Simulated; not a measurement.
## Dielectric function and optical constants of Nb3Sn

Aim: the dielectric function of Nb3Sn, and the optical constants that follow from it.

Program: an electronic-structure code. Level of theory: DFT, PBE, plane-wave PAW, default files, scalar-relativistic, independent-particle optical response without local fields. Results are calculated unless marked as measured.

## 1. The structure

It takes space group Pm-3n (No. 223, cubic). Conventional cell: a = 5.282 Å, b = 5.282 Å, c = 5.282 Å, α = 90.00°, β = 90.00°, γ = 90.00°. Sn has 12 Nb at 2.95 Å nearest. Nearest to Nb lie 2 Nb at 2.64 Å and 4 Sn at 2.95 Å. Farther neighbours are not listed.

## 2. Ground state and bands

First the ground state: is it a metal or has it a gap?

This step: DFT, PBE, plane-wave PAW, default files, scalar-relativistic, ground state.

The input, input.yaml:

```yaml
crystal:
  lattice:
    - [5.2821, 0.0, 0.0]
    - [0.0, 5.2821, 0.0]
    - [0.0, 0.0, 5.2821]
  atoms:
    - { symbol: Sn, position: [0.5, 0.5, 0.5] }
    - { symbol: Sn, position: [0.0, 0.0, 0.0] }
    - { symbol: Nb, position: [0.0, 0.5, 0.25] }
    - { symbol: Nb, position: [0.0, 0.5, 0.75] }
    - { symbol: Nb, position: [0.5, 0.25, 0.0] }
    - { symbol: Nb, position: [0.75, 0.0, 0.5] }
    - { symbol: Nb, position: [0.5, 0.75, 0.0] }
    - { symbol: Nb, position: [0.25, 0.0, 0.5] }
kpoints:
  mp_grid: { grid: [4, 4, 4] }
  band_path:
    path:
      - [[0.0, 0.0, 0.0], [0.0, 0.5, 0.0], [0.5, 0.5, 0.0], [0.0, 0.0, 0.0], [0.5, 0.5, 0.5], [0.0, 0.5, 0.0]]
      - [[0.5, 0.5, 0.0], [0.5, 0.5, 0.5]]
    npoints: 10
scf:
  occupations: { method: fermi_dirac, width: 0.05 }
  n_extra_bands: 12
hamiltonian:
  xc: pbe
  pseudopotentials: { kind: paw }
output:
  forces: true
  stress: true
  populations: true
  write_bands: true
  write_density: true
  write_potential: true
  elf: true
  volumetric_format: npy
```

Run with:

```bash
$ dft run input.yaml --threads 4 --pin off --max-ram 8192MiB --backend cpu --events-out ev --progress --plain --runs-dir out
```

Numbers of over 12 decimals in the logs are rounded to 6 here.

The program printed:

```text
scf.n_extra_bands = 12 over 53 filled bands (N_el = 106.0): the run solves 65 bands
Engine: dft, x86_64-unknown-linux-gnu
Pseudopotentials: kind: paw
Pseudopotential: Sn, paw, valence charge 14, recommended cutoff 420 eV (normal), Sn.paw
Pseudopotential: Nb, paw, valence charge 13, recommended cutoff 420 eV (normal), Nb.paw
Functional definition: PBE
  parameter kappa = 0.804
  parameter beta = 0.066725
  exchange = pbe_x(kappa = kappa, mu = beta*pi^2/3)
  correlation = pbe_c(beta = beta)
Crystal: 8 atoms, lattice volume = 147.374 Å³
Basis set: ecut = 420 eV, 2897 PW (Γ), exchange–correlation on 72×72×72 points (8 copies of the dense FFT grid, shifted against one another)
Bands: 65, of which v1, the nominal top of the filled ones, is band 53 counted from 1 (52 counted from 0)
Symmetry: 48 space group operations
Space group: Pm-3n (ITA 223), of the structure as read, at distance tolerance 5.3e-5 Å
k-points: 10 of 64
Non-local potential: Sn, projectors of the file, l = 0: 2, l = 1: 2, l = 2: 2, l = 3: 2
Non-local potential: Nb, projectors of the file, l = 0: 3, l = 1: 2, l = 2: 2, l = 3: 1
PAW form: soft (Blöchl's): semilocal exchange-correlation on the pseudo side does not see the compensation charge
PAW one-centre angular grid: Sn, 590 points (default); XC on 64 Gauss nodes
PAW one-centre angular grid: Nb, 590 points (default); XC on 64 Gauss nodes
Initial density: superposition of atomic densities (neutral atoms: chi_scale 0, normalization atom), corrected by the library's trained network
Initial wavefunctions: pseudopotential atomic-orbital guess
Functional: x = pbe(κ = 0.804, μ = 0.219515), c = pbe(β = 0.066725)
SCF iter   1: F=—  HF=-39363.578705 eV  |F-HF|=—  |Δ(HF+E_count)|=         —  Δρ=7.37e-3  dr2=7.40e-2  ethr=1.77e-3  ⟨swp⟩=5.9  Hψ=2324  notcnv=0  defer=5
preconditioner: auto → Kerker (q_TF=auto, 2.582 Å⁻¹)  [metal: Δε(μ)=0.030 eV  Ē_g=11.025 eV  σ=0.050 eV  W_gap=0.15  n_scr=32 (ndim 8)  ℏωp=23.3 eV  f_vac=0.000  D(μ)=12.20/eV (n_scr^D=146)]
SCF iter   2: F=—  HF=-39363.561461 eV  |F-HF|=—  |Δ(HF+E_count)|=   1.72e-2  Δρ=4.12e-3  dr2=2.46e-2  ethr=6.98e-5  ⟨swp⟩=1.0  Hψ=750  notcnv=0  defer=20
SCF iter   3: F=—  HF=-39363.553604 eV  |F-HF|=—  |Δ(HF+E_count)|=   7.86e-3  Δρ=5.27e-4  dr2=2.05e-4  ethr=2.32e-5  ⟨swp⟩=2.3  Hψ=1125  notcnv=0  defer=20
SCF iter   4: F=—  HF=-39363.553581 eV  |F-HF|=—  |Δ(HF+E_count)|=   2.24e-5  Δρ=1.03e-4  dr2=1.50e-5  ethr=1.94e-7  ⟨swp⟩=2.2  Hψ=1043  notcnv=0  defer=20
SCF iter   5: F=—  HF=-39363.553773 eV  |F-HF|=—  |Δ(HF+E_count)|=   1.91e-4  Δρ=2.90e-5  dr2=1.06e-6  ethr=1.42e-8  ⟨swp⟩=2.0  Hψ=857  notcnv=0  defer=20
SCF iter   6: F=-39363.553773 eV  HF=-39363.553773 eV  |F-HF|=3.49e-8  |Δ(HF+E_count)|=   2.39e-8  Δρ=6.62e-6  dr2=7.02e-8  ethr=9.43e-11  ⟨swp⟩=13.3  Hψ=4293  notcnv=0
SCF 1 converged in 6 iterations: F = -39363.553773 eV  dr2 = 7.02e-8
  greatest PAW one-centre occupation: 0.998 electrons in one spin orbital (limit 2), on the Nb atom at site 7 (counted from 0), in its partial waves of l = 0
NSCF: frozen V_eff on 62 k-points
SCF converged after 6 iterations
Free energy (F): -39363.553773 eV
Harris-Foulkes:  -39363.553773 eV  (|F-HF|=3.49e-8)
Internal energy: -39363.454749 eV  (E = F + TS)
E sigma→0 (E₀):  -39363.504261 eV
Entropy (-TS):   -0.099023 eV (-12.378 meV/atom)
Fermi energy:    17.316427 eV
--- Per-component energies (eV) ---
  E_band       = -433.786338
  E_kinetic    = 2750.102750
  E_local      = -5380.527413  (includes V_loc(G=0)·N_el)
  E_nonlocal   = 657.764531
  E_hartree    = 2190.765488
  E_xc         = -1820.068256
  E_vxc        = -1473.303960  (∫ρ·V_xc dr)
  E_paw        = -26721.895902  (= ΣΔE_a)
  E_vpaw       = -1369.355868  (= ΣTr[D̂ρ^β])
  E_aug_tail   = 0.000035  (compensation charges beyond the density's cutoff)
  E_ewald      = -11039.595982
  E_smearing   = -0.099023  (= −TS)
  E_closure    = -0.000000  (closes the sum)
  Σ components = -39363.553773   (vs F -39363.553773, Δ=0.00e0)
--- Forces (eV/Å), atoms counted from 1 ---
  atom   1  Sn     0.00000000     0.00000000     0.00000000
  atom   2  Sn     0.00000000    -0.00000000     0.00000000
  atom   3  Nb     0.00000000     0.00000000     0.00000000
  atom   4  Nb     0.00000000     0.00000000    -0.00000000
  atom   5  Nb     0.00000000    -0.00000000     0.00000000
  atom   6  Nb    -0.00000000    -0.00000000     0.00000000
  atom   7  Nb    -0.00000000    -0.00000000     0.00000000
  atom   8  Nb     0.00000000     0.00000000     0.00000000
  max |Σ_I F_I| component: 9.25e-18 eV/Å
--- Stress (GPa, compression-positive) ---
        3.221039       0.000000       0.000000
        0.000000       3.221039       0.000000
       -0.000000       0.000000       3.221039
  P = ⅓ Tr σ = 3.2210 GPa (32.210 kbar)
--- Band table (eV; the first three rows and the last of 10) ---
  k-point 0: bands = [... 49 lower, 16.7414, 16.7414, 16.7414, 17.2200, 17.2200, 19.6720, 19.6720, 19.6720, ... 8 higher]
  k-point 1: bands = [... 49 lower, 16.6910, 16.7690, 16.7690, 17.2918, 17.2982, 18.9880, 19.4929, 19.4929, ... 8 higher]
  k-point 2: bands = [... 49 lower, 16.2728, 16.4456, 16.4456, 16.9110, 16.9110, 18.7975, 18.7975, 19.4730, ... 8 higher]
  k-point 9: bands = [... 49 lower, 17.3092, 17.3092, 17.3092, 17.3976, 17.3976, 17.3976, 17.3976, 17.3976, ... 8 higher]
--- Löwdin populations: 8 sites ---
  site symbol       q [e]
     0     Sn     14.0087
     1     Sn     14.0087
     2     Nb     12.9286
     3     Nb     12.9286
     4     Nb     12.9286
     5     Nb     12.9286
     6     Nb     12.9286
     7     Nb     12.9286
  spilling = 0.003878 (of n_electrons = 106.000000)
```

The job ended after 3.1 s (4 threads of AMD EPYC 9R14 (Zen 4), shared host; peak memory 0.83 GiB; 11 s of CPU time).

Reading the cycles: dr2 is the Hartree energy of the density residual (eV), the measure of convergence; HF is the Harris–Foulkes estimate of the energy, which meets the free energy F at convergence.

Numbers from this step:

| Quantity | Value |
| --- | --- |
| free energy | -39363.5538 eV |
| Fermi energy | 17.32 eV |
| electrons | 106 |
| symmetry operations | 48 |
| pressure | 3.221 GPa |
| volume | 147.4 Å³ |
| gap on the path | 0 eV |

There are states at the Fermi level within the smearing, so the occupations stay smeared and the carriers get a Drude term. The cell is left with a pressure of 3.2 GPa, as it stands unrelaxed at this level.

The electronic bands at the labelled points (eV, zero at the Fermi level; # counts the bands kept):

| point | #17 | #18 | #19 | #20 | #21 | #22 | #23 | #24 |
| --- | --- | --- | --- | --- | --- | --- | --- | --- |
| Γ | -0.57 | -0.57 | -0.10 | -0.10 | 2.36 | 2.36 | 2.36 | 2.46 |
| halfway | -0.55 | -0.55 | -0.03 | -0.02 | 1.67 | 2.18 | 2.18 | 2.91 |
| X | -0.87 | -0.87 | -0.41 | -0.41 | 1.48 | 1.48 | 2.16 | 2.16 |
| halfway | -0.47 | -0.41 | -0.18 | -0.16 | 1.12 | 1.37 | 1.38 | 1.65 |
| M | 0.14 | 0.14 | 0.17 | 0.56 | 0.59 | 0.59 | 0.73 | 0.87 |
| halfway | -0.48 | -0.39 | -0.20 | 0.07 | 1.25 | 1.71 | 2.03 | 2.21 |
| Γ | -0.57 | -0.57 | -0.10 | -0.10 | 2.36 | 2.36 | 2.36 | 2.46 |
| halfway | -0.57 | -0.31 | -0.22 | -0.22 | 1.00 | 1.00 | 2.06 | 2.06 |
| R | -0.01 | -0.01 | 0.08 | 0.08 | 0.08 | 0.08 | 0.08 | 0.08 |
| halfway | -0.35 | -0.35 | -0.01 | -0.01 | 0.63 | 0.63 | 1.19 | 1.19 |
| X | -0.87 | -0.87 | -0.41 | -0.41 | 1.48 | 1.48 | 2.16 | 2.16 |
| jump to M | 0.14 | 0.14 | 0.17 | 0.56 | 0.59 | 0.59 | 0.73 | 0.87 |
| halfway | -0.05 | 0.06 | 0.06 | 0.13 | 0.23 | 0.54 | 0.54 | 0.74 |
| R | -0.01 | -0.01 | 0.08 | 0.08 | 0.08 | 0.08 | 0.08 | 0.08 |

Valence density in the ac plane at fractional y = 0.000, with atoms of Sn and Nb within 0.2 Å of it. It is the smooth field of the valence electrons, not physical close to the nuclei.

Ten steps, logarithmic in the rise over the least value, from '0' (0 e/Å³) to '9' (14 e/Å³), each cell a mean:
```
974100111000268
652100010000136
321000000000012
100000000000000
002332000123210
125665211366641
246776422577752
247777423577763
136776312467652
013553101245421
000110000011100
110000000000011
532000000000124
863100111000257
985100111101369
```
Atoms in or near the plane, at fractional coordinates: Sn at (0.00, 0.00), Nb at (0.75, 0.50), Nb at (0.25, 0.50).

ELF in the ac plane at fractional y = 0.000, with atoms of Sn and Nb within 0.2 Å of it. It is the smooth field of the valence electrons, not physical close to the nuclei.

Ten even steps from '_' (0.00) to '@' (0.74), each cell a mean:
```
__..--==++==--==--==++++==::__
::--==++**++======++++**==--::
======++++**********++++++====
++==--::::==**##**++--::::--==
==::::====::--++++::--==--::--
----##@@@@##--==--++%%@@@@++--
--**@@##**@@**====%%%%++%%%%==
--**@@++==@@**====@@%%--##@@==
--==%%@@@@%%==----**@@@@@@##--
--::==####==--====--**##**--::
++--::::::::++****--::::::::==
==========++**##****==========
----==++**++++++++++****++==--
__..--++**==========++++==--..
____--==++==--==----==++==::__
```
Atoms in or near the plane, at fractional coordinates: Sn at (0.00, 0.00), Nb at (0.75, 0.50), Nb at (0.25, 0.50).

## 3. Spectrum

The spectrum is a sum over vertical transitions between filled and empty bands at the fixed density, so many empty bands are needed.

This step: DFT, PBE, plane-wave PAW, default files, scalar-relativistic, independent-particle optical response without local fields.

input.yaml, the sections that differ from step 2:

```yaml
kpoints:
  mp_grid: { grid: [4, 4, 4] }
scf:
  occupations: { method: fermi_dirac, width: 0.05 }
output:
  optics:
    e_range: [0, 14]
    de: 0.05
    sigma: 0.15
    drude_damping: 0.05
    nscf_kmesh: { grid: [4, 4, 4] }
    bands: { spectra_wanted_up_to: 14 }
# crystal, hamiltonian: as in step 2
```

The program printed:

```text
[...]
Crystal: 8 atoms, lattice volume = 147.374 Å³
Basis set: ecut = 420 eV, 2897 PW (Γ)
Bands: 64, of which v1, the nominal top of the filled ones, is band 53 counted from 1 (52 counted from 0)
[... 1 set-up line as in the run before ...]
[...]
k-points: 10 of 64
[...]
SCF iter   1: F=—  HF=-39363.578767 eV  |F-HF|=—  |Δ(HF+E_count)|=         —  Δρ=7.37e-3  dr2=7.40e-2  ethr=1.77e-3  ⟨swp⟩=5.9  Hψ=2271  notcnv=0  defer=5
[...]
SCF iter   9: F=-39363.553758 eV  HF=-39363.553758 eV  |F-HF|=7.28e-12  |Δ(HF+E_count)|=  7.28e-12  Δρ=2.11e-8  dr2=5.75e-13  ethr=1.00e-12  ⟨swp⟩=7.6  Hψ=1646  notcnv=0
SCF 1 converged in 9 iterations: F = -39363.553758 eV  dr2 = 5.75e-13
[...]
NSCF: frozen V_eff on 10 k-points
output.optics: what the bands over the 113 summed would add to eps1, eps2 and the energy-loss function is held between a lower and an upper bound (8 Lanczos steps). eps1, eps2 and their loss function (loss_summed_bands) are given on every row as the summed bands alone make them. Along an axis, on a row where the two bounds hold the loss function to about 1 % of the greater of itself and 0.5 % of |1/eps|, its cell (loss_completed) is given, with the completed eps1 and eps2 that it is formed of (a cell that is left empty reads nan in the table and null in the record). The two bounds hold it so along every axis on all 280 rows up to 14.000 eV. [rest of the remark cut]
SCF converged after 9 iterations
Free energy (F): -39363.553758 eV
[...]
Internal energy: -39363.454736 eV  (E = F + TS)
E sigma→0 (E₀):  -39363.504247 eV
Entropy (-TS):   -0.099022 eV (-12.378 meV/atom)
Fermi energy:    17.316447 eV
[...]
--- Band table (eV; the first three rows and the last of 10) ---
  k-point 0: bands = [... 49 lower, 16.7414, 16.7414, 16.7414, 17.2200, 17.2200, 19.6720, 19.6720, 19.6720, ... 7 higher]
  k-point 1: bands = [... 49 lower, 16.6910, 16.7690, 16.7690, 17.2918, 17.2982, 18.9880, 19.4929, 19.4929, ... 7 higher]
  k-point 2: bands = [... 49 lower, 16.2728, 16.4456, 16.4456, 16.9110, 16.9110, 18.7976, 18.7976, 19.4730, ... 7 higher]
  k-point 9: bands = [... 49 lower, 17.3092, 17.3092, 17.3092, 17.3977, 17.3977, 17.3977, 17.3977, 17.3977, ... 7 higher]
```

It took 42 s on 4 threads; peak memory 1.5 GiB.

This step gave:

* main peak of the optical conductivity above 1 eV, first axis: 2.815 eV
* Drude plasma energy, first axis: 3.513 eV
* bands summed: 113
* spectra valid up to: 20.38 eV
* program's estimate of the k-sum error in Im epsilon: 0.19 %
* electrons in the f-sum: 73.95

Table of Im ε, any direction by photon energy; read off at these points:

| photon energy (eV) | Im ε, any direction |
| --- | --- |
| 0.50 | 86.5 |
| 1.00 | 39.2 |
| 1.25 | 43.2 |
| 1.50 | 33.7 |
| 2.00 | 25.6 |
| 2.50 | 23.2 |
| 3.00 | 21.9 |
| 3.50 | 17.9 |
| 4.00 | 14.6 |
| 4.50 | 10.7 |
| 5.00 | 9.31 |
| 5.50 | 9.40 |
| 6.00 | 9.62 |
| 6.50 | 7.60 |
| 7.00 | 6.68 |
| 7.50 | 6.41 |
| 8.00 | 5.23 |
| 8.50 | 3.52 |
| 9.00 | 3.22 |
| 9.50 | 3.53 |
| 10.00 | 3.09 |
| 10.50 | 2.66 |
| 11.00 | 2.67 |
| 11.50 | 2.14 |
| 12.00 | 1.96 |
| 12.50 | 1.71 |
| 13.00 | 1.54 |
| 13.50 | 1.33 |
| 14.00 | 1.04 |

Table of Re ε, any direction by photon energy:

| photon energy (eV) | Re ε, any direction |
| --- | --- |
| 0.5 | -49.4 |
| 1.0 | 4.23 |
| 1.5 | -1.88 |
| 2.0 | 0.150 |
| 2.5 | 2.23 |
| 3.0 | -2.02 |
| 3.5 | -2.77 |
| 4.0 | -5.07 |
| 4.5 | -3.78 |
| 5.0 | -2.05 |
| 5.5 | -2.65 |
| 6.0 | -2.86 |
| 6.5 | -3.18 |
| 7.0 | -3.20 |
| 7.5 | -2.96 |
| 8.0 | -4.66 |
| 8.5 | -3.54 |
| 9.0 | -2.40 |
| 9.5 | -2.09 |
| 10.0 | -2.30 |
| 10.5 | -1.98 |
| 11.0 | -2.01 |
| 11.5 | -1.91 |
| 12.0 | -1.80 |
| 12.5 | -1.41 |
| 13.0 | -1.48 |
| 13.5 | -1.23 |
| 14.0 | -1.12 |

Values under 1 per cm are given as 1. Table of absorption coefficient, any direction by photon energy:

| photon energy (eV) | absorption coefficient, any direction (1/cm) |
| --- | --- |
| 0.500 | 4.4e5 |
| 1.000 | 4.3e5 |
| 1.500 | 6.4e5 |
| 2.000 | 7.2e5 |
| 2.500 | 8.2e5 |
| 3.000 | 1.1e6 |
| 3.500 | 1.1e6 |
| 4.000 | 1.3e6 |
| 4.500 | 1.3e6 |
| 5.000 | 1.2e6 |
| 5.500 | 1.4e6 |
| 6.000 | 1.5e6 |
| 6.500 | 1.6e6 |
| 7.000 | 1.6e6 |
| 7.500 | 1.7e6 |
| 8.000 | 2.0e6 |
| 8.500 | 1.8e6 |
| 9.000 | 1.6e6 |
| 9.500 | 1.7e6 |
| 10.000 | 1.8e6 |
| 10.500 | 1.7e6 |
| 11.000 | 1.8e6 |
| 11.500 | 1.8e6 |
| 12.000 | 1.8e6 |
| 12.500 | 1.7e6 |
| 13.000 | 1.8e6 |
| 13.500 | 1.7e6 |
| 14.000 | 1.6e6 |

The refractive index n and extinction k by photon energy:

| photon energy (eV) | n | k |
| --- | --- | --- |
| 0.5 | 5.01 | 8.63 |
| 1.0 | 4.67 | 4.20 |
| 1.5 | 3.99 | 4.22 |
| 2.0 | 3.59 | 3.56 |
| 2.5 | 3.57 | 3.24 |
| 3.0 | 3.16 | 3.46 |
| 3.5 | 2.77 | 3.23 |
| 4.0 | 2.28 | 3.20 |
| 4.5 | 1.94 | 2.75 |
| 5.0 | 1.93 | 2.41 |
| 5.5 | 1.89 | 2.49 |
| 6.0 | 1.89 | 2.54 |
| 6.5 | 1.59 | 2.39 |
| 7.0 | 1.45 | 2.30 |
| 7.5 | 1.43 | 2.24 |
| 8.0 | 1.08 | 2.42 |
| 8.5 | 0.852 | 2.06 |
| 9.0 | 0.898 | 1.79 |
| 9.5 | 1.00 | 1.76 |
| 10.0 | 0.880 | 1.75 |
| 10.5 | 0.819 | 1.63 |
| 11.0 | 0.815 | 1.64 |
| 11.5 | 0.694 | 1.55 |
| 12.0 | 0.657 | 1.49 |
| 12.5 | 0.636 | 1.35 |
| 13.0 | 0.573 | 1.34 |
| 13.5 | 0.538 | 1.23 |
| 14.0 | 0.453 | 1.15 |

Loss function −Im 1/ε at q → 0, any direction against energy loss; read off at these points:

energy loss (eV), loss function −Im 1/ε at q → 0, any direction and a bar:
```
      0.5      0.009 
      1.0      0.025 #
      1.5      0.030 #
      2.0      0.039 ##
      2.5      0.043 ##
      3.0      0.045 ###
      3.5      0.055 ###
      4.0      0.061 ####
      4.5      0.083 #####
      5.0      0.102 ######
      5.5      0.099 ######
      6.0      0.095 ######
      6.5      0.112 #######
      7.0      0.122 ########
      7.5      0.129 ########
      8.0      0.107 #######
      8.5      0.141 #########
      9.0      0.199 #############
      9.5      0.210 ##############
     10.0      0.208 ##############
     10.5      0.242 ################
     11.0      0.239 ################
     11.5      0.260 #################
     12.0      0.276 ##################
     12.5      0.347 #######################
     13.0      0.338 #######################
     13.5      0.406 ###########################
     14.0      0.445 ##############################
```

Optical constants at common wavelengths, from n + ik = √ε:

| wavelength (nm) | n | k | R (%) | 1/α |
| --- | --- | --- | --- | --- |
| 1550 | 4.10 | 5.298 | 69.7 | 23 nm |
| 800 | 3.92 | 4.076 | 61.6 | 16 nm |
| 532 | 3.56 | 3.285 | 54.9 | 13 nm |
| 405 | 3.09 | 3.461 | 56.9 | 9.3 nm |
| 365 | 2.76 | 3.252 | 55.3 | 8.9 nm |
| 308 | 2.25 | 3.193 | 56.6 | 7.7 nm |
| 193 | 1.59 | 2.442 | 49.8 | 6.3 nm |

A polished face would reflect 56 % of daylight and look light grey (CIE x = 0.315, y = 0.327 under D65).

## 4. What came out

```yaml
gap_on_the_path: 0 eV
main_peak_of_the_optical_conductivity_above_1_ev_first_axis: 2.82 eV
drude_plasma_energy_first_axis: 3.51 eV
```

In words: At this level (PBE, independent particles) Nb3Sn is a metal with a Drude plasma energy of 3.5 eV; it reflects 55 % at 550 nm. Along x the bare Drude plasma energy is 3.5 eV; Re ε first rises through zero at 0.93 eV, far lower, because interband transitions screen the carriers. Im ε is 39 there, so the loss peak at that energy is weak. A polished face would reflect 56 % of daylight and look light grey (CIE x = 0.315, y = 0.327 under D65). In the base run ε includes the program's bounded estimate of what the bands above those summed add. The carriers' damping of 0.05 eV is typed, not computed; at 0.8 eV the carriers give 3 % of Im ε along the first axis; the rest comes from the sum over bands, which at low energy also holds close bands and the noise of the mesh. Spin-orbit coupling is left out although heavy atoms are present. The Fermi-Dirac width of 0.05 eV acts as an electron temperature of 580 K in the carriers' term.

[Logs are printed without paths, hosts, clocks, repeated set-up lines and the standing remarks that a program may print on its own settings, such as how far it seeks lower states.]

[Hosts, paths, dates, database ids (printed as entryN), source tags and the programs' standing remarks are cut or masked in the printed files.]
